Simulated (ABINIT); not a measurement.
# KBr (Pm-3m): G0W0 in ABINIT against the screening cutoff in the self-energy

How does the gap of KBr (Pm-3m) converge in the screening cutoff in the self-energy?

Main program and level: ABINIT 10.8.3; LDA and many-body steps on it, plane waves.

## (1) Starting point

It takes space group Pm-3m (No. 221, cubic). Conventional cell: a = 4.043 Å, b = 4.043 Å, c = 4.043 Å, α = 90.00°, β = 90.00°, γ = 90.00°. Nearest to K lie 8 Br at 3.50 Å. Nearest to Br lie 8 K at 3.50 Å. Farther neighbours and most contacts between anions are not listed.

The cell and positions are those that the Materials Project relaxed with its own functionals (PBE, PBE+U or r2SCAN), kept fixed. This is not the form that KBr usually takes at ambient conditions.

## (2) Screening, 2×2×2 mesh, 115 bands, screening to 176.9 eV

This step: ABINIT 10.8.3; RPA screening on LDA, plane waves, norm-conserving pseudopotentials.

The RPA dielectric matrix is built and inverted for each q.

run.abi reads:

```
acell 3*1.0 Angstrom
rprim 
  4.043499000000 0.000000000000 0.000000000000
  0.000000000000 4.043499000000 0.000000000000
  0.000000000000 0.000000000000 4.043499000000
ntypat 2
znucl 19 35
natom 2
typat 1 2
xred 
  0.000000000000 0.000000000000 0.000000000000
  0.500000000000 0.500000000000 0.500000000000
pp_dirpath "pseudos"
pseudos "K.upf, Br.upf"
ecut 32
ngkpt 2 2 2
nshiftk 1
shiftk 0 0 0
kptopt 1
chksymbreak 0
istwfk *1
occopt 1
irdwfk 1
optdriver 3
nband 115
ecuteps 6.5
inclvkb 2
awtr 1
symchi 1
indata_prefix "in"
outdata_prefix "out"
tmpdata_prefix "tmp"
```

On the command line:

```bash
OMP_NUM_THREADS=1 mpirun -n 4 abinit run.abi > log
```

The log of the run:

```text
.Version 10.8.3 of ABINIT. v10.8.2 released Aug 2026.

 Symmetries : space group Pm -3 m (#221); Bravais cP (primitive cubic)
[... echo of the input left out ...]
== DATASET  1 ==================================================================
-   mpi_nproc: 4, omp_nthreads: 1 (-1 if OMP is not activated)

--- !DatasetInfo
iteration_state: {dtset: 1, }
dimensions: {natom: 2, nkpt: 4, mband: 115, nsppol: 1, nspinor: 1, nspden: 1, mpw: 3900, }
cutoff_energies: {ecut:  32.0, pawecutdg:  -1.0, }
electrons: {nelect:   1.60000000E+01, charge:   0.00000000E+00, occopt:   1.00000000E+00, tsmear:   1.00000000E-02, }

 SCREENING: Calculation of the susceptibility and dielectric matrices

 Based on a program developped by R.W. Godby, V. Olevano, G. Onida, and L. Reining.
 Incorporated in ABINIT by V. Olevano, G.-M. Rignanese, and M. Torrent.
.Using double precision arithmetic ; gwpc =  8

[... cell and pseudopotentials left out ...]
--------------------------------------------------------------------------------

 ==== K-mesh for the wavefunctions ====
 Number of points in the irreducible wedge :     4
[... list of points left out ...]
 Together with 48 symmetry operations and time-reversal symmetry
 yields     8 points in the full Brillouin Zone.

 ==== Q-mesh for the screening function ====
 Number of points in the irreducible wedge :     4
[... list of points left out ...]
 Together with 48 symmetry operations and time-reversal symmetry
 yields     8 points in the full Brillouin Zone.

 setmesh: FFT mesh size selected  =    30x   30x   30
          total number of points  =        27000

 vcoul_init : cutoff-mode = AUXILIARY_FUNCTION
 q-points for optical limit:   1
     1)      0.000010    0.000020    0.000030

- screening: taking advantage of time-reversal symmetry
- Maximum band index for partially occupied states nbvw = 8
- Remaining bands to be divided among processors   nbcw = 107
- Number of bands treated by each node ~26

 Number of electrons calculated from density =   16.0000; Expected =   16.0000
 average of density, n =  0.035863
 r_s =    1.8811
 omega_plasma =   18.2676 [eV]

 calculating chi0 at frequencies [eV] :
  1    0.000000E+00    0.000000E+00
  2    0.000000E+00    1.826759E+01

--------------------------------------------------------------------------------
  q-point number  1        q = ( 0.000000, 0.000000, 0.000000) [r.l.u.]
--------------------------------------------------------------------------------
[... chi0 elements left out ...]
 For q-point:  0.000010 0.000020 0.000030
  dielectric constant =   3.7677
  dielectric constant without local fields =   4.4218

  Average fulfillment of the sum rule on Im[epsilon] for q-point    1 :     76.78  [%]
[... wings left out ...]
  q-point number  2        q = ( 0.500000, 0.000000, 0.000000) [r.l.u.]
--------------------------------------------------------------------------------
[... chi0 elements left out ...]
  Average fulfillment of the sum rule on Im[epsilon] for q-point    2 :     81.68  [%]

 [... 2 further q-points ...]
```

Elapsed: 5 s, on 4 MPI ranks of Arm Neoverse V2, shared host; peak memory 0.57 GiB; 20 s of CPU time.

Numbers from this step:

| Quantity | Value |
| --- | --- |
| ε∞ with local fields, on this mesh, along the program's q direction | 3.768 |
| the same without local fields | 4.422 |
| plasma frequency | 18.27 eV |
| plane waves in the screening matrix | 365 |

Local fields lower ε∞ by 15 %. On a Γ-centred mesh this coarse the value itself is usually too large, while a short band sum pulls it down.

## (3) 0.7 Ha

This step: G0W0 on LDA, plane waves, norm-conserving pseudopotentials.

run.abi, as its differences from that of step 2:

```diff
@@ -23,8 +23,17 @@
 irdwfk 1
-optdriver 3
+optdriver 4
 nband 115
-ecuteps 6.5
-inclvkb 2
-awtr 1
-symchi 1
+gwcalctyp 0
+ecutsigx 32
+symsigma 1
+nkptgw 2
+kptgw 
+  0.5000000000 0.5000000000 0.0000000000
+  0.0000000000 0.0000000000 0.0000000000
+bdgw 
+  6 10
+  6 11
+ecuteps 0.7
+irdscr 1
+ppmodel 1
 indata_prefix "in"
```

The log of the run:

```text
.Version 10.8.3 of ABINIT. v10.8.2 released Aug 2026.

 Symmetries : space group Pm -3 m (#221); Bravais cP (primitive cubic)
[... echo of the input left out ...]
== DATASET  1 ==================================================================
-   mpi_nproc: 4, omp_nthreads: 1 (-1 if OMP is not activated)

--- !DatasetInfo
iteration_state: {dtset: 1, }
dimensions: {natom: 2, nkpt: 4, mband: 115, nsppol: 1, nspinor: 1, nspden: 1, mpw: 3900, }
cutoff_energies: {ecut:  32.0, pawecutdg:  -1.0, }
electrons: {nelect:   1.60000000E+01, charge:   0.00000000E+00, occopt:   1.00000000E+00, tsmear:   1.00000000E-02, }

 SIGMA: Calculation of the GW corrections

 Based on a program developped by R.W. Godby, V. Olevano, G. Onida, and L. Reining.
 Incorporated in ABINIT by V. Olevano, G.-M. Rignanese, and M. Torrent.
.Using double precision arithmetic ; gwpc =  8

[... cell and pseudopotentials left out ...]
--------------------------------------------------------------------------------

 ==== K-mesh for the wavefunctions ====
 Number of points in the irreducible wedge :     4
[... list of points left out ...]
 Together with 48 symmetry operations and time-reversal symmetry
 yields     8 points in the full Brillouin Zone.

 ==== Q-mesh for screening function ====
 Number of points in the irreducible wedge :     4
[... list of points left out ...]
 Together with 48 symmetry operations and time-reversal symmetry
 yields     8 points in the full Brillouin Zone.

 vcoul_init : cutoff-mode = AUXILIARY_FUNCTION
 q-points for optical limit:   1
     1)      0.000010    0.000020    0.000030
 setmesh: FFT mesh size selected  =    40x   40x   40
          total number of points  =        64000

 Number of electrons calculated from density =   16.0000; Expected =   16.0000
 average of density, n =  0.035863
 r_s =    1.8811
 omega_plasma =   18.2676 [eV]

 === KS Band Gaps ===
  >>>> For spin  1
   Minimum direct gap =   3.7415 [eV], located at k-point      :   0.0000  0.0000  0.0000
   Fundamental gap    =   3.4734 [eV], Top of valence bands at :   0.5000  0.5000  0.0000
                                       Bottom of conduction at :   0.0000  0.0000  0.0000
 SIGMA fundamental parameters:
 PLASMON POLE MODEL  1
 number of plane-waves for SigmaX                 3887
 number of plane-waves for SigmaC and W             19
 number of plane-waves for wavefunctions          3887
 number of bands                                   115
 number of independent spin polarizations            1
 number of spinorial components                      1
 number of k-points in IBZ                           4
 number of q-points in IBZ                           4
 number of symmetry operations                      48
 number of k-points in BZ                            8
 number of q-points in BZ                            8
 number of frequencies for dSigma/dE                 9
 frequency step for dSigma/dE [eV]                0.25
 number of omega for Sigma on real axis              0
 max omega for Sigma on real axis  [eV]           0.00
 zcut for avoiding poles [eV]                     0.10

 EPSILON^-1 parameters (SCR file):
 dimension of the eps^-1 matrix on file            365
 dimension of the eps^-1 matrix used                19
 number of plane-waves for wavefunctions          3887
 number of bands                                   115
 number of q-points in IBZ                           4
 number of frequencies                               2
 number of real frequencies                          1
 number of imag frequencies                          1

 matrix elements of self-energy operator (all in [eV])

 Perturbative Calculation

--- !SelfEnergy_ee
iteration_state: {dtset: 1, }
kpoint     : [   0.500,    0.500,    0.000, ]
spin       : 1
KS_gap     :    4.912
QP_gap     :    7.307
Delta_QP_KS:    2.394
data: !SigmaeeData |
     Band     E0 <VxcDFT>   SigX SigC(E0)      Z dSigC/dE  Sig(E)    E-E0       E
        6  -0.485 -11.786 -15.596   2.262   0.826  -0.210 -13.065  -1.279  -1.764
        7  -0.485 -11.786 -15.596   2.262   0.826  -0.210 -13.065  -1.279  -1.764
        8   0.934 -12.877 -16.623   2.389   0.831  -0.203 -14.005  -1.128  -0.194
        9   5.846  -7.855  -3.158  -3.204   0.848  -0.179  -6.588   1.267   7.113
       10   7.173  -9.021  -3.831  -3.225   0.848  -0.179  -7.354   1.667   8.841

--- !SelfEnergy_ee
iteration_state: {dtset: 1, }
kpoint     : [   0.000,    0.000,    0.000, ]
spin       : 1
KS_gap     :    3.741
QP_gap     :    6.055
Delta_QP_KS:    2.314
data: !SigmaeeData |
     Band     E0 <VxcDFT>   SigX SigC(E0)      Z dSigC/dE  Sig(E)    E-E0       E
        6   0.666 -12.659 -16.413   2.354   0.831  -0.204 -13.822  -1.163  -0.497
        7   0.666 -12.659 -16.413   2.354   0.831  -0.204 -13.822  -1.163  -0.497
        8   0.666 -12.659 -16.413   2.354   0.831  -0.204 -13.822  -1.163  -0.497
        9   4.407  -7.880  -3.262  -3.262   0.849  -0.178  -6.729   1.151   5.559
       10   6.528  -8.328  -3.363  -3.220   0.848  -0.179  -6.847   1.481   8.008
       11   6.528  -8.328  -3.363  -3.220   0.848  -0.179  -6.847   1.481   8.008

== END DATASET(S) ==============================================================
================================================================================

 -outvars: echo values of variables after computation  --------
           etotal      0.0000000000E+00
            nband         115
             nkpt           4
          spgroup         221
 [... the other variables as echoed above ...]

 Calculation completed.
```

Elapsed: 2.4 s, on 4 MPI ranks; peak memory 0.13 GiB; 9.3 s of CPU time.

Numbers from this step:

* G0W0 gap on the points computed: 5.753 eV
* starting gap on the mesh: 3.473 eV
* k of the valence top: 0.5, 0.5, 0
* k of the conduction bottom: 0, 0, 0
* Z at the valence top: 0.831
* Z at the conduction bottom: 0.849
* least direct G0W0 gap on the computed points: 6.056 eV

## (4) 1.3 Ha

run.abi, as its differences from that of step 3:

```diff
@@ -35,3 +35,3 @@
   6 11
-ecuteps 0.7
+ecuteps 1.3
 irdscr 1
```

The log of the run:

```text
.Version 10.8.3 of ABINIT. v10.8.2 released Aug 2026.

 Symmetries : space group Pm -3 m (#221); Bravais cP (primitive cubic)
[... echo of the input left out ...]
== DATASET  1 ==================================================================
-   mpi_nproc: 4, omp_nthreads: 1 (-1 if OMP is not activated)

--- !DatasetInfo
iteration_state: {dtset: 1, }
dimensions: {natom: 2, nkpt: 4, mband: 115, nsppol: 1, nspinor: 1, nspden: 1, mpw: 3900, }
cutoff_energies: {ecut:  32.0, pawecutdg:  -1.0, }
electrons: {nelect:   1.60000000E+01, charge:   0.00000000E+00, occopt:   1.00000000E+00, tsmear:   1.00000000E-02, }

 SIGMA: Calculation of the GW corrections

 Based on a program developped by R.W. Godby, V. Olevano, G. Onida, and L. Reining.
 Incorporated in ABINIT by V. Olevano, G.-M. Rignanese, and M. Torrent.
.Using double precision arithmetic ; gwpc =  8

[... cell and pseudopotentials left out ...]
--------------------------------------------------------------------------------

 ==== K-mesh for the wavefunctions ====
 Number of points in the irreducible wedge :     4
[... list of points left out ...]
 Together with 48 symmetry operations and time-reversal symmetry
 yields     8 points in the full Brillouin Zone.

 ==== Q-mesh for screening function ====
 Number of points in the irreducible wedge :     4
[... list of points left out ...]
 Together with 48 symmetry operations and time-reversal symmetry
 yields     8 points in the full Brillouin Zone.

 vcoul_init : cutoff-mode = AUXILIARY_FUNCTION
 q-points for optical limit:   1
     1)      0.000010    0.000020    0.000030
 setmesh: FFT mesh size selected  =    40x   40x   40
          total number of points  =        64000

 Number of electrons calculated from density =   16.0000; Expected =   16.0000
[...]
number of omega for Sigma on real axis              0
 max omega for Sigma on real axis  [eV]           0.00
 zcut for avoiding poles [eV]                     0.10

 EPSILON^-1 parameters (SCR file):
 dimension of the eps^-1 matrix on file            365
 dimension of the eps^-1 matrix used                27
 number of plane-waves for wavefunctions          3887
 number of bands                                   115
 number of q-points in IBZ                           4
 number of frequencies                               2
 number of real frequencies                          1
 number of imag frequencies                          1

 matrix elements of self-energy operator (all in [eV])

 Perturbative Calculation

--- !SelfEnergy_ee
iteration_state: {dtset: 1, }
kpoint     : [   0.500,    0.500,    0.000, ]
spin       : 1
KS_gap     :    4.912
QP_gap     :    7.196
Delta_QP_KS:    2.284
data: !SigmaeeData |
     Band     E0 <VxcDFT>   SigX SigC(E0)      Z dSigC/dE  Sig(E)    E-E0       E
        6  -0.485 -11.786 -15.596   2.271   0.818  -0.223 -13.044  -1.258  -1.743
        7  -0.485 -11.786 -15.596   2.271   0.818  -0.223 -13.044  -1.258  -1.743
        8   0.934 -12.877 -16.623   2.408   0.822  -0.216 -13.977  -1.100  -0.166
[...]
--- !SelfEnergy_ee
iteration_state: {dtset: 1, }
kpoint     : [   0.000,    0.000,    0.000, ]
spin       : 1
KS_gap     :    3.741
QP_gap     :    5.946
Delta_QP_KS:    2.204
data: !SigmaeeData |
     Band     E0 <VxcDFT>   SigX SigC(E0)      Z dSigC/dE  Sig(E)    E-E0       E
[...]
10   6.528  -8.328  -3.363  -3.282   0.846  -0.182  -6.904   1.424   7.951
       11   6.528  -8.328  -3.363  -3.282   0.846  -0.182  -6.904   1.424   7.951

== END DATASET(S) ==============================================================
================================================================================

 -outvars: echo values of variables after computation  --------
           etotal      0.0000000000E+00
            nband         115
             nkpt           4
          spgroup         221
 [... the other variables as echoed above ...]

 Calculation completed.
```

Run time: 2.4 s. Hardware: 4 MPI ranks; peak memory 0.13 GiB.

Numbers from this step:

* G0W0 gap on the points computed: 5.639 eV
* starting gap on the mesh: 3.473 eV
* k of the valence top: 0.5, 0.5, 0
* k of the conduction bottom: 0, 0, 0
* Z at the valence top: 0.822
* Z at the conduction bottom: 0.846
* least direct G0W0 gap on the computed points: 5.946 eV

## (5) 2.3 Ha

The self-energy is evaluated for the states that the input lists, and the levels follow from it, in one-shot runs by the linearised quasiparticle equation.

run.abi, as its differences from that of step 4:

```diff
@@ -35,3 +35,3 @@
   6 11
-ecuteps 1.3
+ecuteps 2.3
 irdscr 1
```

The log of the run:

```text
.Version 10.8.3 of ABINIT. v10.8.2 released Aug 2026.

 Symmetries : space group Pm -3 m (#221); Bravais cP (primitive cubic)
[... echo of the input left out ...]
== DATASET  1 ==================================================================
-   mpi_nproc: 4, omp_nthreads: 1 (-1 if OMP is not activated)

--- !DatasetInfo
iteration_state: {dtset: 1, }
dimensions: {natom: 2, nkpt: 4, mband: 115, nsppol: 1, nspinor: 1, nspden: 1, mpw: 3900, }
cutoff_energies: {ecut:  32.0, pawecutdg:  -1.0, }
[...]
Band     E0 <VxcDFT>   SigX SigC(E0)      Z dSigC/dE  Sig(E)    E-E0       E
[...]
10   6.528  -8.328  -3.363  -3.336   0.844  -0.185  -6.953   1.375   7.902
       11   6.528  -8.328  -3.363  -3.336   0.844  -0.185  -6.953   1.375   7.902

== END DATASET(S) ==============================================================
================================================================================

 -outvars: echo values of variables after computation  --------
           etotal      0.0000000000E+00
            nband         115
             nkpt           4
          spgroup         221
 [... the other variables as echoed above ...]

 Calculation completed.
```

Wall time 2.7 s (4 MPI ranks); peak memory 0.13 GiB.

Numbers from this step:

- G0W0 gap on the points computed: 5.76 eV
- starting gap on the mesh: 3.473 eV
- k of the valence top: 0.5, 0.5, 0
- k of the conduction bottom: 0, 0, 0
- least direct G0W0 gap on the computed points: 6.05 eV

The gap on the mesh goes from 3.47 eV to 5.76 eV, a correction of +2.29 eV.

(Part 1 of 2 ends here.)

[Paths, hosts, dates, memory and timing lines, banners, echoed tables and standing remarks are left out of the program output.]

[Logs are printed without paths, hosts, clocks, repeated set-up lines and the standing remarks that a program may print on its own settings, such as how far it seeks lower states.]

[Runs of the session that timed out or met a known fault of the program may be left out.]

[Hosts, paths, dates, database ids (printed as entryN), source tags and the programs' standing remarks are cut or masked in the printed files.]

[G0W0 gaps are taken among the corrected bands and points alone; a level outside them can change the order at an edge.]

[Where the unnamed code stands beside ABINIT at settings called matched, ABINIT's density can come from a denser mesh and the files from another edition; pairs whose starting gaps differed by over 0.03 eV were left out, so agreement reads better than it is.]
